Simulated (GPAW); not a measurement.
Two runs on InF3 (R-3c).

```xyz
8
Lattice="2.6021 1.5023 4.9075 -2.6021 1.5023 4.9075 0.0000 -3.0047 4.9075" Properties=species:S:1:pos:R:3 pbc="T T T"
In    0.0000    0.0000    7.3613
In    0.0000    0.0000    0.0000
F    -0.9219    1.4079    6.1344
F     1.6802    0.0945    6.1344
F     0.7583    1.5023    8.5881
F    -1.6802   -0.0945    8.5881
F     0.9219   -1.4079    8.5881
F    -0.7583   -1.5023    6.1344
```

The cell and positions are those that the Materials Project relaxed with its own functionals (PBE, PBE+U or r2SCAN), kept fixed.

The first (GPAW, G0W0 on LDA, PAW, 4×4×4 mesh, 136 bands, screening to 65 eV, Godby-Needs plasmon pole) moved the gap on the mesh from 4.00 eV to 7.65 eV.

What gap does the second give (GPAW, G0W0 with rALDA vertex on LDA, PAW, 4×4×4 mesh, 63 bands, screening to 39 eV, Godby-Needs plasmon pole)?

8.69 eV, that is +1.04 eV from the first. 

These stock PAW sets were not made for GW.

In the G0W0 with rALDA vertex run levels were corrected at 2 k points alone, so a gap called «on the mesh» is the least over those, and an edge elsewhere would be missed.

Measured cost of this study's runs, whether or not they are used above (GPAW, LDA, InF3, 8 atoms, k-mesh 4×4×4, cutoff 600 eV), all on 8 MPI ranks of Intel Xeon Platinum 8259CL at 2.50GHz (Skylake/Cascade Lake), shared host:

| run | bands | screening cutoff | frequencies | wall time |
| --- | --- | --- | --- | --- |
| states at fixed density | 146 | – | – | 72 s |
| GW | 136 | 65 eV | plasmon pole | 15 min |
| GW | 63 | 39 eV | plasmon pole | 4.1 min |

Each time is that of one step. Some steps read the files of earlier runs, which need not all be listed here.

[Paths, hosts, dates, memory and timing lines, banners, echoed tables and standing remarks are left out of the program output.]

[Logs are printed without paths, hosts, clocks, repeated set-up lines and the standing remarks that a program may print on its own settings, such as how far it seeks lower states.]

[Runs of the session that timed out or met a known fault of the program may be left out.]

[Hosts, paths, dates, database ids (printed as entryN), source tags and the programs' standing remarks are cut or masked in the printed files.]
